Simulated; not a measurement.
# Polarisability and absorbance of two-dimensional CdF2 (model structure), part 2 of 2

A sheet has no bulk dielectric constant, so the results for CdF2 (model structure) are given per area. The structure is a model built here, which may or may not match a known phase.

DFT, PBE, plane-wave PAW, default files, scalar-relativistic, independent-particle optical response without local fields.

So far: Starting point; Relaxation.

## (3) Ground state and bands

The self-consistent density comes first; it also tells whether there is a gap, which decides the occupations and the need for a Drude term.

This step: DFT, PBE, plane-wave PAW, default files, scalar-relativistic, ground state.

The cell differs from the one that the last finished run ended in (c 28.211 → 16.870 Å).

input.yaml reads:

```yaml
crystal:
  lattice:
    - [3.8618591873, 0.0, 0.0]
    - [0.0, 3.8618591873, 0.0]
    - [0.0, 0.0, 16.87]
  atoms:
    - { symbol: Cd, position: [0.0, 0.0, 0.5] }
    - { symbol: F, position: [0.5, 0.0, 0.4444906017] }
    - { symbol: F, position: [0.0, 0.5, 0.5555093983] }
kpoints:
  mp_grid: { grid: [7, 7, 1] }
  band_path:
    path: [[0.5, 0.5, 0.0], [0.0, 0.0, 0.0], [0.0, 0.5, 0.0], [0.5, 0.5, 0.0]]
    npoints: 20
scf:
  occupations: { method: fermi_dirac, width: 0.05 }
  n_extra_bands: 7
hamiltonian:
  xc: pbe
  pseudopotentials: { kind: paw }
output:
  forces: true
  stress: true
  populations: true
  write_bands: true
  write_density: true
  write_potential: true
  elf: true
  volumetric_format: npy
```

Run with:

```bash
$ dft run input.yaml --threads 4 --pin off --max-ram 8192MiB --backend cpu --events-out ev --progress --plain --runs-dir out
```

Numbers of over 12 decimals in the logs are rounded to 6 here.

Output:

```text
[...]
Crystal: 3 atoms, lattice volume = 251.598 Å³
Basis set: ecut = 420 eV, 4961 PW (Γ), exchange–correlation on 54×54×240 points (8 copies of the dense FFT grid, shifted against one another)
Bands: 24, of which v1, the nominal top of the filled ones, is band 17 counted from 1 (16 counted from 0)
Symmetry: 8 space group operations
[...]
k-points: 10 of 49
[...]
SCF iter   1: F=—  HF=-9871.507129 eV  |F-HF|=—  |Δ(HF+E_count)|=         —  Δρ=1.04e-3  dr2=6.02e-3  ethr=1.77e-3  ⟨swp⟩=6.3  Hψ=1177  notcnv=0  defer=3
[...]
SCF iter   7: F=-9871.507045 eV  HF=-9871.507045 eV  |F-HF|=2.62e-9  |Δ(HF+E_count)|=   9.03e-8  Δρ=2.11e-6  dr2=6.56e-9  ethr=2.94e-10  ⟨swp⟩=14.5  Hψ=1623  notcnv=0
SCF 1 converged in 7 iterations: F = -9871.507045 eV  dr2 = 6.56e-9
[...]
NSCF: frozen V_eff on 61 k-points
WARN: The output density's exchange-correlation potential varies sharply where the density is thin. Do not read a vacuum level from v_tot or v_xc, or from such a field of the output density. On a cell that repeats whose density bears no net charge and no dipole along the vacuum's axis use v_es (v_loc + v_h of the components); under efield.dipole_correction with no amplitude use v_es + v_field, which holds any externa [...]
SCF converged after 7 iterations
Free energy (F): -9871.507045 eV
[...]
Internal energy: -9871.507045 eV  (E = F + TS)
E sigma→0 (E₀):  -9871.507045 eV
Fermi energy:    -4.148635 eV
[...]
--- Forces (eV/Å), atoms counted from 1 ---
  atom   1  Cd     0.00000000     0.00000000     0.00000000
  atom   2  F      0.00000000     0.00000000     0.00137833
  atom   3  F      0.00000000     0.00000000    -0.00137833
  max |Σ_I F_I| component: 1.83e-27 eV/Å
--- Stress (GPa, compression-positive) ---
        0.007621       0.000000      -0.000000
        0.000000       0.007621       0.000000
       -0.000000       0.000000      -0.002021
  P = ⅓ Tr σ = 0.0044 GPa (0.044 kbar)
--- Band table (eV; the first three rows and the last of 10) ---
  k-point 0: bands = [... 13 lower, -7.2271, -6.3820, -6.3820, -6.2611, -2.3095, 0.8874, 2.2008, 3.0068, ... 3 higher]
  k-point 1: bands = [... 13 lower, -7.2421, -6.5179, -6.3948, -6.1787, -2.0001, 1.1072, 2.3976, 3.2163, ... 3 higher]
  k-point 2: bands = [... 13 lower, -7.1253, -6.6534, -6.4321, -6.1570, -1.2292, 1.7050, 2.9548, 3.7311, ... 3 higher]
  k-point 9: bands = [... 13 lower, -7.1858, -6.6886, -6.6813, -6.6297, 1.3793, 3.3190, 3.4674, 4.2062, ... 3 higher]
--- Löwdin populations: 3 sites ---
  site symbol       q [e]
     0     Cd     18.4119
     1      F      7.7149
     2      F      7.7149
  spilling = 0.004653 (of n_electrons = 34.000000)
```

The job ended after 1.8 s (4 threads of AMD EPYC 9R45, shared host; peak memory 0.6 GiB; 6.1 s of CPU time).

Read-outs, printed or worked out from the files:

- free energy: -9871.5070 eV
- Fermi energy: -4.149 eV
- gap by band count: 3.823 eV
- electrons: 34
- symmetry operations: 8
- gap on the k-mesh: 3.823 eV
- gap on the path: 3.819 eV
- least direct gap on the path: 3.952 eV

There is a gap, 3.82 eV on the path, so no carriers' term is needed.

Electronic bands along the path, in eV, zero at the Fermi level; v1 is the highest filled band, c1 the lowest empty one:

```tsv
point	v4	v3	v2	v1	c1	c2	c3	c4
M	-3.04	-2.62	-2.54	-2.54	5.94	7.36	7.36	8.58
halfway	-3.04	-2.46	-2.46	-2.04	3.48	6.33	7.52	8.35
Γ	-3.08	-2.23	-2.23	-2.11	1.84	5.04	6.35	7.16
halfway	-3.02	-2.48	-2.27	-2.01	2.70	5.68	6.94	7.77
X	-2.81	-2.59	-2.34	-2.03	3.96	6.49	6.82	8.33
halfway	-3.18	-2.57	-2.44	-2.18	4.70	6.86	7.46	8.98
M	-3.04	-2.62	-2.54	-2.54	5.94	7.36	7.36	8.58
```

Electrostatic potential energy in the ca plane at fractional y = 0.000, with atoms of Cd and F within 0.2 Å of it. With pseudopotentials it is smooth inside the atoms' cores, unlike the true potential.

Ten even steps from '0' (-28 eV) to '9' (3 eV), each cell a mean:
```
99999999999999999985100037899999999999999999
99999999999999999997410258999999999999999999
99999999999999999998765688999999999999999999
99999999999999999950168889999999999999999999
99999999999999999910049999999999999999999999
99999999999999999920059999999999999999999999
99999999999999999984577889999999999999999999
99999999999999999998632478999999999999999999
99999999999999999986200047999999999999999999
99999999999999999985000027899999999999999999
```
Atoms in or near the plane, at fractional coordinates: Cd at (0.50, 0.00), F at (0.44, 0.50).

Valence density in the ca plane at fractional y = 0.000, with atoms of Cd and F within 0.2 Å of it. It is the smooth field of the valence electrons, not physical close to the nuclei.

Values in units of 1e0 e/Å³, 6 rows by 16 columns, each cell a mean:
```
0.0 0.0 0.0 0.0 0.0 0.0 0.0 4.3 6.6 0.1 0.0 0.0 0.0 0.0 0.0 0.0
0.0 0.0 0.0 0.0 0.0 0.0 0.2 0.8 0.4 0.0 0.0 0.0 0.0 0.0 0.0 0.0
0.0 0.0 0.0 0.0 0.0 0.0 1.8 5.4 0.1 0.0 0.0 0.0 0.0 0.0 0.0 0.0
0.0 0.0 0.0 0.0 0.0 0.0 1.1 3.4 0.1 0.0 0.0 0.0 0.0 0.0 0.0 0.0
0.0 0.0 0.0 0.0 0.0 0.0 0.1 0.9 1.2 0.0 0.0 0.0 0.0 0.0 0.0 0.0
0.0 0.0 0.0 0.0 0.0 0.0 0.0 6.4 9.8 0.1 0.0 0.0 0.0 0.0 0.0 0.0
```
Atoms in or near the plane, at fractional coordinates: Cd at (0.50, 0.00), F at (0.44, 0.50).

## (4) Spectrum

With the density converged, the vertical transitions are summed over the zone.

This step: DFT, PBE, plane-wave PAW, default files, scalar-relativistic, independent-particle optical response without local fields.

input.yaml, the sections that differ from step 3:

```yaml
kpoints:
  mp_grid: { grid: [7, 7, 1] }
scf:
  occupations: { method: fixed }
output:
  optics:
    e_range: [0, 15]
    de: 0.05
    sigma: 0.1
    nscf_kmesh: { grid: [12, 12, 1] }
    bands: { spectra_wanted_up_to: 15 }
# crystal, hamiltonian: as in step 3
```

Output:

```text
[...]
Crystal: 3 atoms, lattice volume = 251.598 Å³
Basis set: ecut = 420 eV, 4961 PW (Γ)
Bands: 21, of which v1, the nominal top of the filled ones, is band 17 counted from 1 (16 counted from 0)
Symmetry: 8 space group operations
[...]
k-points: 10 of 49
[...]
SCF iter   1: F=—  HF=-9871.507030 eV  |F-HF|=—  |Δ(HF+E_count)|=         —  Δρ=1.06e-3  dr2=6.05e-3  ethr=1.77e-3  ⟨swp⟩=5.0  Hψ=877  notcnv=0  defer=9
[...]
SCF iter   9: F=-9871.507119 eV  HF=-9871.507119 eV  |F-HF|=1.27e-11  |Δ(HF+E_count)|=  1.36e-10  Δρ=3.69e-8  dr2=2.82e-12  ethr=1.00e-12  ⟨swp⟩=6.9  Hψ=892  notcnv=0
SCF 1 converged in 9 iterations: F = -9871.507119 eV  dr2 = 2.82e-12
[...]
output.optics: what the bands over the 49 summed would add to eps1, eps2 and the energy-loss function is held between a lower and an upper bound (10 Lanczos steps). eps1, eps2 and their loss function (loss_summed_bands) are given on every row as the summed bands alone make them. Along an axis, on a row where the two bounds hold the loss function to about 1 % of the greater of itself and 0.5 % of |1/eps|, its cell (loss_completed) is given, with the completed eps1 and eps2 that it is formed of (a cell that is left empty reads nan in the table and null in the record). The two bounds hold it so along every axis on all 301 rows up to 15.000 eV. [rest of the remark cut]
SCF converged after 9 iterations
Free energy (F): -9871.507119 eV
[...]
Internal energy: -9871.507119 eV  (E = F + TS)
E sigma→0 (E₀):  -9871.507119 eV
Fermi energy:    -6.132583 eV
[...]
--- Band table (eV; the first three rows and the last of 10) ---
  k-point 0: bands = [... 13 lower, -7.2271, -6.3820, -6.3820, -6.2612, -2.3096, 0.8880, 2.1957, 3.0033]
  k-point 1: bands = [... 13 lower, -7.2421, -6.5179, -6.3948, -6.1787, -2.0002, 1.1078, 2.3928, 3.2128]
  k-point 2: bands = [... 13 lower, -7.1253, -6.6535, -6.4321, -6.1571, -1.2293, 1.7057, 2.9513, 3.7254]
  k-point 9: bands = [... 13 lower, -7.1858, -6.6886, -6.6814, -6.6297, 1.3793, 3.3187, 3.4670, 4.2072]
```

It took 9.6 s on 4 threads; peak memory 1 GiB; 36 s of CPU time.

Numbers from this step:

| Quantity | Value |
| --- | --- |
| static polarisability along x | 0.4666 Å |
| onset (0.5 % absorbance, or the direct gap if higher) | 4.013 eV |
| strongest absorbance peak | 13.89 eV |
| peak absorbance | 4.369 % |
| least direct gap on the mesh | 3.952 eV |
| bands summed | 49 |
| spectra valid up to | 19.79 eV |
| program's estimate of the k-sum error in Im epsilon | 0.16 % |
| electrons in the f-sum | 6.606 |

Absorbance of the free sheet, E ∥ x or y against photon energy; read off at these points:

```tsv
photon energy (eV)	absorbance of the free sheet, E ∥ x or y (%)
3.500	0
3.750	5.0e-4
4.000	0.411
4.250	1.45
4.500	1.29
4.750	1.15
5.000	1.15
5.250	1.33
5.500	1.30
5.750	1.30
6.000	1.35
6.250	1.38
6.500	1.52
6.750	1.96
7.000	1.36
7.250	1.48
7.500	1.24
7.750	1.01
8.000	0.849
8.250	1.29
8.500	1.64
8.750	1.67
9.000	1.75
9.250	2.23
9.500	2.70
9.750	3.07
9.900	3.51
10.000	3.25
10.250	2.84
10.500	2.88
10.750	3.14
10.850	3.27
11.000	2.99
11.250	2.58
11.500	2.36
11.750	2.15
12.000	2.19
12.250	2.26
12.500	2.62
12.750	3.13
13.000	3.06
13.250	2.81
13.500	3.08
13.750	3.85
13.900	4.37
14.000	3.83
14.250	3.50
14.500	2.42
14.750	2.57
15.000	2.44
```

The Im polarisability per area, E ∥ x or y has structure finer than the step of the table below, so its rows give means over 0.5 eV, whole bins alone (the curve runs from 0 to 15 eV). Peaks (eV: height): 4.20: 0.549, 6.75: 0.466, 9.90: 0.577, 12.70: 0.398, 13.90: 0.516.

Table of Im polarisability per area, E ∥ x or y by photon energy; means over each step:

```tsv
photon energy (eV)	Im polarisability per area, E ∥ x or y (Å)
3.5	1.2e-5
4.0	0.233
4.5	0.459
5.0	0.381
5.5	0.379
6.0	0.357
6.5	0.385
7.0	0.347
7.5	0.269
8.0	0.184
8.5	0.304
9.0	0.325
9.5	0.461
10.0	0.514
10.5	0.444
11.0	0.437
11.5	0.331
12.0	0.299
12.5	0.343
13.0	0.376
13.5	0.381
14.0	0.450
14.5	0.299
```

Table of Re polarisability per area, E ∥ x or y by photon energy:

```tsv
photon energy (eV)	Re polarisability per area, E ∥ x or y (Å)
0.0	0.467
0.5	0.469
1.0	0.474
1.5	0.485
2.0	0.502
2.5	0.528
3.0	0.570
3.5	0.653
4.0	1.02
4.5	0.533
5.0	0.511
5.5	0.410
6.0	0.388
6.5	0.389
7.0	0.233
7.5	0.233
8.0	0.335
8.5	0.394
9.0	0.392
9.5	0.402
10.0	0.189
10.5	0.197
11.0	0.0852
11.5	0.0975
12.0	0.158
12.5	0.199
13.0	0.117
13.5	0.187
14.0	-0.0330
14.5	-0.0245
15.0	0.0133
```

## (5) Static response with local fields

A static field by perturbation theory: the induced potential is included, and the Born charges come with it.

This step: DFT, PBE, plane-wave PAW, default files, scalar-relativistic, static field response by perturbation theory with local fields.

input.yaml, the sections that differ from step 4:

```yaml
crystal:
  lattice:
    - [3.8618591873, 0.0, 0.0]
    - [0.0, 3.8618591873, 0.0]
    - [0.0, 0.0, 16.87]
  atoms:
    - { symbol: Cd, position: [0.0, 0.0, 0.5] }
    - { symbol: F, position: [0.5, 0.0, 0.4444906017] }
    - { symbol: F, position: [0.0, 0.5, 0.5555093983] }
  periodic: [true, true, false]
dielectric: {}
# kpoints, scf, hamiltonian: as in step 4
# output: removed
```

Output:

```text
[...]
Warning: crystal.symmetry: narrowed to the stabiliser of the run's FFT grids — unitary ops 8 → 4. A dielectric: run reduces its k-points by its symmetry operations and, unless it solves one direction alone, fills in the field directions that it does not solve by them, which is exact only for operations that map its FFT grids onto themselves: under any other, a row that it fills in would bear another direction's share of the grids' error, or an atom's Born charges a like atom's. Excluded: 4 operations. The run can therefore solve more perturbations, solve them on more k-points, or both, and cost more. [rest of the remark cut]
[...]
Crystal: 3 atoms, lattice volume = 410.816 Å³
Basis set: ecut = 420 eV, 8133 PW (Γ), exchange–correlation on 54×54×384 points (8 copies of the dense FFT grid, shifted against one another)
Bands: 21, of which v1, the nominal top of the filled ones, is band 17 counted from 1 (16 counted from 0)
Symmetry: 8 space group operations
k-points: 25 of 49 (irreducible under 1 space group operation, time reversal used)
[...]
SCF iter   1: F=—  HF=-9871.508003 eV  |F-HF|=—  |Δ(HF+E_count)|=         —  Δρ=7.85e-4  dr2=5.97e-3  ethr=1.77e-3  ⟨swp⟩=6.1  Hψ=2564  notcnv=0  defer=33
[...]
SCF iter   8: F=-9871.507015 eV  HF=-9871.507015 eV  |F-HF|=1.35e-10  |Δ(HF+E_count)|=  5.48e-10  Δρ=1.67e-7  dr2=5.06e-11  ethr=1.00e-12  ⟨swp⟩=15.5  Hψ=3058  notcnv=0
SCF 1 converged in 8 iterations: F = -9871.507015 eV  dr2 = 5.06e-11
[...]
DFPT response loops at Γ: preconditioner auto → none (the input reference at scf.mixing.eps_inf says where Resta's filter doesn't serve); β = 0.50; Broyden in place of MSR1
SCF converged after 8 iterations
Free energy (F): -9871.507015 eV
[...]
Internal energy: -9871.507015 eV  (E = F + TS)
E sigma→0 (E₀):  -9871.507015 eV
Fermi energy:    -8.457609 eV
[...]
--- Band table (eV; the first three rows and the last of 25) ---
  k-point 0: bands = [... 13 lower, -9.5522, -8.7070, -8.7070, -8.5862, -4.6345, -1.4389 (-1.4389°), -0.0383, 0.2285]
  k-point 1: bands = [... 13 lower, -9.5672, -8.8429, -8.7198, -8.5037, -4.3251, -1.2192 (-1.2192°), 0.1566, 0.4363]
  k-point 2: bands = [... 13 lower, -9.4503, -8.9785, -8.7571, -8.4821, -3.5542, -0.6213 (-0.6213°), 0.6980, 1.0467]
  k-point 24: bands = [... 13 lower, -9.5126, -9.0435, -8.8491, -8.5219, -2.4355, 0.3689 (0.3689°), 0.3851, 1.9833]
  ° read free of the cell's end (the report's vacuum.weakly_bound_levels)
--- Dielectric response (ions clamped): 3 representative field directions + reference, on 25 of 49 k-points (Σ response iterations 24) ---
  ε∞ (high-frequency dielectric tensor):
        1.199707    -0.000000     0.000000
       -0.000000     1.199707    -0.000000
        0.000000     0.000000     1.073485
  α∞ (the layer's polarisability for a field applied outside it; Å, Gaussian; ε∞ is over the cell's 27.546 Å):
        0.437763    -0.000000     0.000000
       -0.000000     0.437763    -0.000000
        0.000000     0.000000     0.161081
  Born effective charges Z* (e; rows j = field, columns β = displacement):
    site 0:
         2.41906   -0.00000    0.00000
         0.00000    2.41906    0.00000
         0.00000   -0.00000    0.82383
    site 1:
        -1.73094    0.00000   -0.00000
         0.00000   -0.68812    0.00000
        -0.00000    0.00000   -0.41191
    site 2:
        -0.68812    0.00000   -0.00000
        -0.00000   -1.73094   -0.00000
        -0.00000    0.00000   -0.41191
  Z* charge neutrality: 1.189e-4 e pre-enforcement
  k-mesh period / interband length: 27.0 Å / 1.06 Å = 25.59 at k = (0.0000, 0.0000, 0.0000), direct gap 3.952 eV — 14 or more, which is no proof of convergence; an axis of the mesh has one division: compare the results on two meshes, or along an axis of vacuum in a longer cell
```

The job ended after 12 s (4 threads; peak memory 1.2 GiB; 45 s of CPU time).

This step gave:

```
static polarisability along x : 0.4378 Å
```

Polarisability per area with local fields (Å):

```
0.4378 0.0000 0.0000
0.0000 0.4378 0.0000
0.0000 0.0000 0.1611
```

Diagonal elements. Born, by row:

```tsv
atom	Z*xx (e)	Z*yy (e)	Z*zz (e)
Cd1	2.419	2.419	0.824
F2	-1.731	-0.688	-0.412
F3	-0.688	-1.731	-0.412
```

The principal values of the polarisability per area with local fields are 0.1611, 0.4378 and 0.4378 Å.

## (6) What came out

* gap on the path: 3.82 eV
* least direct gap on the path: 3.95 eV
* static polarisability along x: 0.467 Å
* onset (0.5 % absorbance, or the direct gap if higher): 4.01 eV
* strongest absorbance peak: 13.9 eV
* peak absorbance: 4.37 %
* static polarisability along x (static response with local fields): 0.438 Å

At this level (PBE, independent particles) the CdF2 sheet has a static in-plane polarisability of 0.47 Å (0.44 Å with local fields) and absorbs 0.0 % of green light at normal incidence. The gap is indirect (3.82 eV), so absorption without phonons can begin only at the direct gap of 3.95 eV. In the base run the highest peak of the absorbance is 4.4 % of normally incident light, at 13.89 eV (E ∥ x, up to 15 eV). With local fields and the functional's kernel the static response is 0.438 against 0.467 for independent particles (-6 %). In the base spectrum excitons and phonon-assisted transitions are missing, and so are local fields; PBE gaps are as a rule too small, which pulls the onset down and the polarisability up. In the base run ε includes the program's bounded estimate of what the bands above those summed add. In the base run the cell is 16.9 Å high, and the in-plane polarisability is (ε − 1) times that height over 4π; a run in another cell uses its own height.

[Logs are printed without paths, hosts, clocks, repeated set-up lines and the standing remarks that a program may print on its own settings, such as how far it seeks lower states.]

[Hosts, paths, dates, database ids (printed as entryN), source tags and the programs' standing remarks are cut or masked in the printed files.]
